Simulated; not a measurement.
# Preparing Ga2O3 (R-3c) as a host crystal, part 2 of 3

Aim: the runs on the perfect crystal Ga2O3 (R-3c) that a defect calculation needs first.

Plane-wave PAW DFT, PBE; relaxation of the host's cell and atoms; PAW set soft_1 (the session's first sound run).

So far: Starting point; Host cell relaxation; Primitive cell on a dense mesh.

## 4. Self-consistent run

This step: plane-wave PAW DFT, PBE; single point of the defect-free supercell, a test of its k-points; PAW set soft_1.

System of this step: Ga2O3 (R-3c). The cell holds 80 atoms: 32 Ga and 48 O. Its edges and angles: a = 10.798 Å, b = 10.798 Å, c = 10.798 Å, α = 55.9°, β = 55.9°, γ = 55.9°.

Contents of pristine.sampling/input.yaml:

```yaml
crystal:
  lattice:
    - [5.0579508904, 2.9202093419, 9.0826160113]
    - [-5.0579508904, 2.9202093419, 9.0826160113]
    - [0.0, -5.8404185825, 9.0826160438]
  atoms:
    - { symbol: Ga, position: [0.4279206758, 0.4279206758, 0.4279206758] }
    - { symbol: Ga, position: [0.3220793242, 0.3220793242, 0.3220793242] }
    - { symbol: Ga, position: [0.0720793242, 0.0720793242, 0.0720793242] }
    - { symbol: Ga, position: [0.1779206758, 0.1779206758, 0.1779206758] }
    - { symbol: O, position: [0.375, 0.2234501549, 0.0265498451] }
    - { symbol: O, position: [0.2234501549, 0.0265498451, 0.375] }
    - { symbol: O, position: [0.0265498451, 0.375, 0.2234501549] }
    - { symbol: O, position: [0.125, 0.2765498451, 0.4734501549] }
    - { symbol: O, position: [0.4734501549, 0.125, 0.2765498451] }
    - { symbol: O, position: [0.2765498451, 0.4734501549, 0.125] }
    - { symbol: Ga, position: [0.4279206758, 0.4279206758, 0.9279206758] }
    - { symbol: Ga, position: [0.3220793242, 0.3220793242, 0.8220793242] }
    - { symbol: Ga, position: [0.0720793242, 0.0720793242, 0.5720793242] }
    - { symbol: Ga, position: [0.1779206758, 0.1779206758, 0.6779206758] }
    - { symbol: O, position: [0.375, 0.2234501549, 0.5265498451] }
    - { symbol: O, position: [0.2234501549, 0.0265498451, 0.875] }
    - { symbol: O, position: [0.0265498451, 0.375, 0.7234501549] }
    - { symbol: O, position: [0.125, 0.2765498451, 0.9734501549] }
    - { symbol: O, position: [0.4734501549, 0.125, 0.7765498451] }
    - { symbol: O, position: [0.2765498451, 0.4734501549, 0.625] }
    - { symbol: Ga, position: [0.4279206758, 0.9279206758, 0.4279206758] }
    - { symbol: Ga, position: [0.3220793242, 0.8220793242, 0.3220793242] }
    - { symbol: Ga, position: [0.0720793242, 0.5720793242, 0.0720793242] }
    - { symbol: Ga, position: [0.1779206758, 0.6779206758, 0.1779206758] }
    - { symbol: O, position: [0.375, 0.7234501549, 0.0265498451] }
    - { symbol: O, position: [0.2234501549, 0.5265498451, 0.375] }
    - { symbol: O, position: [0.0265498451, 0.875, 0.2234501549] }
    - { symbol: O, position: [0.125, 0.7765498451, 0.4734501549] }
    - { symbol: O, position: [0.4734501549, 0.625, 0.2765498451] }
    - { symbol: O, position: [0.2765498451, 0.9734501549, 0.125] }
    - { symbol: Ga, position: [0.4279206758, 0.9279206758, 0.9279206758] }
    - { symbol: Ga, position: [0.3220793242, 0.8220793242, 0.8220793242] }
    - { symbol: Ga, position: [0.0720793242, 0.5720793242, 0.5720793242] }
    - { symbol: Ga, position: [0.1779206758, 0.6779206758, 0.6779206758] }
    - { symbol: O, position: [0.375, 0.7234501549, 0.5265498451] }
    - { symbol: O, position: [0.2234501549, 0.5265498451, 0.875] }
    - { symbol: O, position: [0.0265498451, 0.875, 0.7234501549] }
    - { symbol: O, position: [0.125, 0.7765498451, 0.9734501549] }
    - { symbol: O, position: [0.4734501549, 0.625, 0.7765498451] }
    - { symbol: O, position: [0.2765498451, 0.9734501549, 0.625] }
    - { symbol: Ga, position: [0.9279206758, 0.4279206758, 0.4279206758] }
    - { symbol: Ga, position: [0.8220793242, 0.3220793242, 0.3220793242] }
    - { symbol: Ga, position: [0.5720793242, 0.0720793242, 0.0720793242] }
    - { symbol: Ga, position: [0.6779206758, 0.1779206758, 0.1779206758] }
    - { symbol: O, position: [0.875, 0.2234501549, 0.0265498451] }
    - { symbol: O, position: [0.7234501549, 0.0265498451, 0.375] }
    - { symbol: O, position: [0.5265498451, 0.375, 0.2234501549] }
    - { symbol: O, position: [0.625, 0.2765498451, 0.4734501549] }
    - { symbol: O, position: [0.9734501549, 0.125, 0.2765498451] }
    - { symbol: O, position: [0.7765498451, 0.4734501549, 0.125] }
    - { symbol: Ga, position: [0.9279206758, 0.4279206758, 0.9279206758] }
    - { symbol: Ga, position: [0.8220793242, 0.3220793242, 0.8220793242] }
    - { symbol: Ga, position: [0.5720793242, 0.0720793242, 0.5720793242] }
    - { symbol: Ga, position: [0.6779206758, 0.1779206758, 0.6779206758] }
    - { symbol: O, position: [0.875, 0.2234501549, 0.5265498451] }
    - { symbol: O, position: [0.7234501549, 0.0265498451, 0.875] }
    - { symbol: O, position: [0.5265498451, 0.375, 0.7234501549] }
    - { symbol: O, position: [0.625, 0.2765498451, 0.9734501549] }
    - { symbol: O, position: [0.9734501549, 0.125, 0.7765498451] }
    - { symbol: O, position: [0.7765498451, 0.4734501549, 0.625] }
    - { symbol: Ga, position: [0.9279206758, 0.9279206758, 0.4279206758] }
    - { symbol: Ga, position: [0.8220793242, 0.8220793242, 0.3220793242] }
    - { symbol: Ga, position: [0.5720793242, 0.5720793242, 0.0720793242] }
    - { symbol: Ga, position: [0.6779206758, 0.6779206758, 0.1779206758] }
    - { symbol: O, position: [0.875, 0.7234501549, 0.0265498451] }
    - { symbol: O, position: [0.7234501549, 0.5265498451, 0.375] }
    - { symbol: O, position: [0.5265498451, 0.875, 0.2234501549] }
    - { symbol: O, position: [0.625, 0.7765498451, 0.4734501549] }
    - { symbol: O, position: [0.9734501549, 0.625, 0.2765498451] }
    - { symbol: O, position: [0.7765498451, 0.9734501549, 0.125] }
    - { symbol: Ga, position: [0.9279206758, 0.9279206758, 0.9279206758] }
    - { symbol: Ga, position: [0.8220793242, 0.8220793242, 0.8220793242] }
    - { symbol: Ga, position: [0.5720793242, 0.5720793242, 0.5720793242] }
    - { symbol: Ga, position: [0.6779206758, 0.6779206758, 0.6779206758] }
    - { symbol: O, position: [0.875, 0.7234501549, 0.5265498451] }
    - { symbol: O, position: [0.7234501549, 0.5265498451, 0.875] }
    - { symbol: O, position: [0.5265498451, 0.875, 0.7234501549] }
    - { symbol: O, position: [0.625, 0.7765498451, 0.9734501549] }
    - { symbol: O, position: [0.9734501549, 0.625, 0.7765498451] }
    - { symbol: O, position: [0.7765498451, 0.9734501549, 0.625] }
basis:
  ecutwfc: 420
  xc_grid: 2
hamiltonian:
  xc: pbe
  pseudopotentials: { kind: paw, paw: { folder: soft_1 } }
kpoints:
  mp_grid: { grid: [1, 1, 1] }
scf:
  occupations: { method: fermi_dirac, width: 0.01 }
  max_iter: 80
```

Run with:

```bash
dft run input.yaml --threads 4 --pin off --max-ram 7536MiB --backend cpu --events-out ev --progress --plain --runs-dir out
```

Numbers of over 12 decimals in the logs are rounded to 6 here.

What it wrote:

```text
[...]
Crystal: 80 atoms, lattice volume = 804.916 Å³
Basis set: ecut = 420 eV, 15679 PW (Γ), exchange–correlation on 150×150×150 points (8 copies of the dense FFT grid, shifted against one another)
Bands: 432, of which v1, the nominal top of the filled ones, is band 352 counted from 1 (351 counted from 0)
Symmetry: 96 space group operations
[...]
k-points: 1
[...]
SCF iter   1: F=—  HF=-148335.529883 eV  |F-HF|=—  |Δ(HF+E_count)|=         —  Δρ=1.22e-1  dr2=5.25e1  ethr=3.10e-3  ⟨swp⟩=5.0  Hψ=1363  notcnv=0  defer=15
[...]
SCF iter   9: F=-148317.922254 eV  HF=-148317.922254 eV  |F-HF|=6.55e-8  |Δ(HF+E_count)|=   3.77e-6  Δρ=3.24e-6  dr2=8.94e-8  ethr=1.14e-10  ⟨swp⟩=3.0  Hψ=1057  notcnv=0
SCF 1 converged in 9 iterations: F = -148317.922254 eV  dr2 = 8.94e-8
[...]
SCF converged after 9 iterations
Free energy (F): -148317.922254 eV
[...]
Internal energy: -148317.922254 eV  (E = F + TS)
E sigma→0 (E₀):  -148317.922254 eV
Fermi energy:    9.707351 eV
[...]
```

It took 8.4 s on 4 threads of Arm Neoverse V2, shared host; peak memory 1.3 GiB.

Numbers from this step:

```yaml
energy_over_dense_mesh: 0.01215 eV/atom
```

## 5. Defect free supercell relaxed from its symmetric sites

This cell, the one that will hold the defects, is built from the relaxed host. Its coarser k-points can move the atoms a little, so it is relaxed from the symmetric sites, as the reference for the test of stability.

This step: plane-wave PAW DFT, PBE; relaxation of the defect-free supercell from its symmetric sites; PAW set soft_1.

pristine.symmetric/input.yaml, as its differences from pristine.sampling/input.yaml of step 4:

```diff
@@ -97 +97,12 @@
   max_iter: 80
+output:
+  forces: true
+relax:
+  f_tol: 0.01
+  max_steps: 60
+  escape_saddle: false
+checkpoint:
+  write: "../pristine.symmetric.run"
+  compress: false
+  write_wavefunctions: false
+  write_every: 100000
```

What it wrote:

```text
[...]
Crystal: 80 atoms, lattice volume = 804.916 Å³
Basis set: ecut = 420 eV, 15679 PW (Γ), exchange–correlation on 150×150×150 points (8 copies of the dense FFT grid, shifted against one another)
Bands: 432, of which v1, the nominal top of the filled ones, is band 352 counted from 1 (351 counted from 0)
Symmetry: 96 space group operations
[...]
k-points: 1
[...]
SCF iter   1: F=—  HF=-148335.529883 eV  |F-HF|=—  |Δ(HF+E_count)|=         —  Δρ=1.22e-1  dr2=5.25e1  ethr=3.10e-3  ⟨swp⟩=5.0  Hψ=1363  notcnv=0  defer=15
[...]
SCF iter   9: F=-148317.922254 eV  HF=-148317.922254 eV  |F-HF|=6.36e-8  |Δ(HF+E_count)|=   3.77e-6  Δρ=3.31e-6  dr2=9.23e-8  ethr=3.55e-10  ⟨swp⟩=4.0  Hψ=1250  notcnv=0
SCF 1 converged in 9 iterations: F = -148317.922254 eV  dr2 = 9.23e-8
[...]
relax step   1: F+E_penalty+E_count = -148317.92225380 eV  Δ(F+E_penalty+E_count) = +0.000e0 eV  max|allowed force component| = 5.332e-2 eV/Å  Δτ_max = 0.0000 Å  (9 SCF iters, dr2 threshold 2.50e-6 eV, accepted)
[...]
relax step   2: F+E_penalty+E_count = -148317.92602491 eV  Δ(F+E_penalty+E_count) = -3.771e-3 eV  max|allowed force component| = 1.662e-2 eV/Å  Δτ_max = 0.0030 Å  (5 SCF iters, dr2 threshold 1.78e-7 eV, accepted)
relax step   3: F+E_penalty+E_count = -148317.92626193 eV  Δ(F+E_penalty+E_count) = -2.370e-4 eV  max|allowed force component| = 1.182e-2 eV/Å  Δτ_max = 0.0004 Å  (5 SCF iters, accepted)
SCF iter   1: F=—  HF=-148317.926458 eV  |F-HF|=—  |Δ(HF+E_count)|=         —  Δρ=3.89e-4  dr2=4.75e-4  ethr=6.29e-7  ⟨swp⟩=4.0  Hψ=905  notcnv=0  defer=71
[...]
SCF iter   5: F=-148317.926487 eV  HF=-148317.926487 eV  |F-HF|=2.85e-9  |Δ(HF+E_count)|=   2.91e-7  Δρ=1.54e-6  dr2=1.57e-8  ethr=1.42e-11  ⟨swp⟩=3.0  Hψ=1588  notcnv=0
SCF 4 converged in 5 iterations: F = -148317.926487 eV  dr2 = 1.57e-8
relax step   4: F+E_penalty+E_count = -148317.92648687 eV  Δ(F+E_penalty+E_count) = -2.249e-4 eV  max|allowed force component| = 1.441e-4 eV/Å  Δτ_max = 0.0011 Å  (5 SCF iters, accepted)
SCF converged after 5 iterations
Free energy (F): -148317.926487 eV
[...]
Internal energy: -148317.926487 eV  (E = F + TS)
E sigma→0 (E₀):  -148317.926487 eV
Fermi energy:    9.706682 eV
[...]
--- Forces (eV/Å), atoms counted from 1 ---
  atom   1  Ga     0.00000000    -0.00000000    -0.00014412
  atom   2  Ga    -0.00000000     0.00000000     0.00014412
  atom   3  Ga    -0.00000000     0.00000000     0.00014412
  atom   4  Ga    -0.00000000    -0.00000000    -0.00014412
  atom   5  O      0.00001746    -0.00003025     0.00000000
  atom   6  O     -0.00003493    -0.00000000    -0.00000000
  atom   7  O      0.00001746     0.00003025    -0.00000000
  atom   8  O     -0.00001746     0.00003025    -0.00000000
  atom   9  O     -0.00001746    -0.00003025     0.00000000
  atom  10  O      0.00003493     0.00000000    -0.00000000
  atom  11  Ga     0.00000000    -0.00000000    -0.00014412
  atom  12  Ga    -0.00000000     0.00000000     0.00014412
  atom  13  Ga     0.00000000     0.00000000     0.00014412
  atom  14  Ga    -0.00000000    -0.00000000    -0.00014412
  atom  15  O      0.00001746    -0.00003025     0.00000000
  atom  16  O     -0.00003493    -0.00000000    -0.00000000
  atom  17  O      0.00001746     0.00003025    -0.00000000
  atom  18  O     -0.00001746     0.00003025    -0.00000000
  atom  19  O     -0.00001746    -0.00003025     0.00000000
  atom  20  O      0.00003493     0.00000000    -0.00000000
  atom  21  Ga    -0.00000000    -0.00000000    -0.00014412
  atom  22  Ga     0.00000000     0.00000000     0.00014412
  atom  23  Ga    -0.00000000     0.00000000     0.00014412
  atom  24  Ga    -0.00000000    -0.00000000    -0.00014412
  atom  25  O      0.00001746    -0.00003025     0.00000000
  atom  26  O     -0.00003493    -0.00000000     0.00000000
  atom  27  O      0.00001746     0.00003025    -0.00000000
  atom  28  O     -0.00001746     0.00003025    -0.00000000
  atom  29  O     -0.00001746    -0.00003025     0.00000000
  atom  30  O      0.00003493     0.00000000    -0.00000000
  atom  31  Ga     0.00000000    -0.00000000    -0.00014412
  atom  32  Ga     0.00000000     0.00000000     0.00014412
  atom  33  Ga     0.00000000     0.00000000     0.00014412
  atom  34  Ga    -0.00000000    -0.00000000    -0.00014412
  atom  35  O      0.00001746    -0.00003025     0.00000000
  atom  36  O     -0.00003493    -0.00000000     0.00000000
  atom  37  O      0.00001746     0.00003025    -0.00000000
  atom  38  O     -0.00001746     0.00003025    -0.00000000
  atom  39  O     -0.00001746    -0.00003025     0.00000000
  atom  40  O      0.00003493     0.00000000    -0.00000000
[...]
atom  69  O     -0.00001746    -0.00003025     0.00000000
  atom  70  O      0.00003493    -0.00000000    -0.00000000
  atom  71  Ga     0.00000000    -0.00000000    -0.00014412
  atom  72  Ga     0.00000000     0.00000000     0.00014412
  atom  73  Ga    -0.00000000     0.00000000     0.00014412
  atom  74  Ga    -0.00000000    -0.00000000    -0.00014412
  atom  75  O      0.00001746    -0.00003025     0.00000000
  atom  76  O     -0.00003493     0.00000000     0.00000000
  atom  77  O      0.00001746     0.00003025    -0.00000000
  atom  78  O     -0.00001746     0.00003025    -0.00000000
  atom  79  O     -0.00001746    -0.00003025     0.00000000
  atom  80  O      0.00003493     0.00000000     0.00000000
  max |Σ_I F_I| component: 4.34e-19 eV/Å
--- Relaxed structure (4 steps of the walk, 4 accepted, 0 SCFs on fresh bases) ---
  F+E_penalty+E_count = -148317.92648687 eV   max|allowed force component| = 1.441e-4 eV/Å
  atoms:
    - { symbol: Ga, position: [0.427894, 0.427894, 0.427894] }
    - { symbol: Ga, position: [0.322106, 0.322106, 0.322106] }
    - { symbol: Ga, position: [0.072106, 0.072106, 0.072106] }
    - { symbol: Ga, position: [0.177894, 0.177894, 0.177894] }
    - { symbol: O, position: [0.375000, 0.223120, 0.026880] }
    - { symbol: O, position: [0.223120, 0.026880, 0.375] }
    - { symbol: O, position: [0.026880, 0.375, 0.223120] }
    - { symbol: O, position: [0.125, 0.276880, 0.473120] }
    - { symbol: O, position: [0.473120, 0.125000, 0.276880] }
    - { symbol: O, position: [0.276880, 0.473120, 0.125000] }
    - { symbol: Ga, position: [0.427894, 0.427894, 0.927894] }
    - { symbol: Ga, position: [0.322106, 0.322106, 0.822106] }
    - { symbol: Ga, position: [0.072106, 0.072106, 0.572106] }
    - { symbol: Ga, position: [0.177894, 0.177894, 0.677894] }
    - { symbol: O, position: [0.375, 0.223120, 0.526880] }
    - { symbol: O, position: [0.223120, 0.026880, 0.875000] }
    - { symbol: O, position: [0.026880, 0.375, 0.723120] }
    - { symbol: O, position: [0.125000, 0.276880, 0.973120] }
    - { symbol: O, position: [0.473120, 0.125000, 0.776880] }
    - { symbol: O, position: [0.276880, 0.473120, 0.625] }
    - { symbol: Ga, position: [0.427894, 0.927894, 0.427894] }
    - { symbol: Ga, position: [0.322106, 0.822106, 0.322106] }
    - { symbol: Ga, position: [0.072106, 0.572106, 0.072106] }
    - { symbol: Ga, position: [0.177894, 0.677894, 0.177894] }
    - { symbol: O, position: [0.375000, 0.723120, 0.026880] }
    - { symbol: O, position: [0.223120, 0.526880, 0.375] }
    - { symbol: O, position: [0.026880, 0.875, 0.223120] }
    - { symbol: O, position: [0.125, 0.776880, 0.473120] }
    - { symbol: O, position: [0.473120, 0.625000, 0.276880] }
    - { symbol: O, position: [0.276880, 0.973120, 0.125000] }
    - { symbol: Ga, position: [0.427894, 0.927894, 0.927894] }
    - { symbol: Ga, position: [0.322106, 0.822106, 0.822106] }
    - { symbol: Ga, position: [0.072106, 0.572106, 0.572106] }
    - { symbol: Ga, position: [0.177894, 0.677894, 0.677894] }
    - { symbol: O, position: [0.375000, 0.723120, 0.526880] }
    - { symbol: O, position: [0.223120, 0.526880, 0.875000] }
    - { symbol: O, position: [0.026880, 0.875, 0.723120] }
    - { symbol: O, position: [0.125000, 0.776880, 0.973120] }
    - { symbol: O, position: [0.473120, 0.625000, 0.776880] }
    - { symbol: O, position: [0.276880, 0.973120, 0.625000] }
    - { symbol: Ga, position: [0.927894, 0.427894, 0.427894] }
    - { symbol: Ga, position: [0.822106, 0.322106, 0.322106] }
    - { symbol: Ga, position: [0.572106, 0.072106, 0.072106] }
    - { symbol: Ga, position: [0.677894, 0.177894, 0.177894] }
    - { symbol: O, position: [0.875000, 0.223120, 0.026880] }
    - { symbol: O, position: [0.723120, 0.026880, 0.375000] }
    - { symbol: O, position: [0.526880, 0.375000, 0.223120] }
    - { symbol: O, position: [0.625, 0.276880, 0.473120] }
    - { symbol: O, position: [0.973120, 0.125000, 0.276880] }
    - { symbol: O, position: [0.776880, 0.473120, 0.125000] }
    - { symbol: Ga, position: [0.927894, 0.427894, 0.927894] }
    - { symbol: Ga, position: [0.822106, 0.322106, 0.822106] }
    - { symbol: Ga, position: [0.572106, 0.072106, 0.572106] }
    - { symbol: Ga, position: [0.677894, 0.177894, 0.677894] }
    - { symbol: O, position: [0.875000, 0.223120, 0.526880] }
    - { symbol: O, position: [0.723120, 0.026880, 0.875000] }
    - { symbol: O, position: [0.526880, 0.375, 0.723120] }
    - { symbol: O, position: [0.625000, 0.276880, 0.973120] }
    - { symbol: O, position: [0.973120, 0.125, 0.776880] }
    - { symbol: O, position: [0.776880, 0.473120, 0.625000] }
    - { symbol: Ga, position: [0.927894, 0.927894, 0.427894] }
    - { symbol: Ga, position: [0.822106, 0.822106, 0.322106] }
    - { symbol: Ga, position: [0.572106, 0.572106, 0.072106] }
    - { symbol: Ga, position: [0.677894, 0.677894, 0.177894] }
    - { symbol: O, position: [0.875000, 0.723120, 0.026880] }
    - { symbol: O, position: [0.723120, 0.526880, 0.375] }
    - { symbol: O, position: [0.526880, 0.875, 0.223120] }
    - { symbol: O, position: [0.625, 0.776880, 0.473120] }
    - { symbol: O, position: [0.973120, 0.625, 0.276880] }
    - { symbol: O, position: [0.776880, 0.973120, 0.125] }
    - { symbol: Ga, position: [0.927894, 0.927894, 0.927894] }
    - { symbol: Ga, position: [0.822106, 0.822106, 0.822106] }
    - { symbol: Ga, position: [0.572106, 0.572106, 0.572106] }
    - { symbol: Ga, position: [0.677894, 0.677894, 0.677894] }
    - { symbol: O, position: [0.875000, 0.723120, 0.526880] }
    - { symbol: O, position: [0.723120, 0.526880, 0.875000] }
    - { symbol: O, position: [0.526880, 0.875, 0.723120] }
    - { symbol: O, position: [0.625, 0.776880, 0.973120] }
    - { symbol: O, position: [0.973120, 0.625, 0.776880] }
    - { symbol: O, position: [0.776880, 0.973120, 0.625000] }
```

Wall time 28 s (4 threads); peak memory 1.3 GiB; 1.7 min of CPU time.

No atom moved by 0.005 Å in the relaxation.

(Continued in part 3 of 3.)

[Logs are printed without paths, hosts, clocks, repeated set-up lines and the standing remarks that a program may print on its own settings, such as how far it seeks lower states.]

[Hosts, paths, dates, database ids (printed as entryN), source tags and the programs' standing remarks are cut or masked in the printed files.]

[Runs of the host that timed out are not shown.]

[For some hosts the program warned that the k-mesh of the response run may be too coarse for force constants and the static dielectric constant; such warnings are not always shown.]
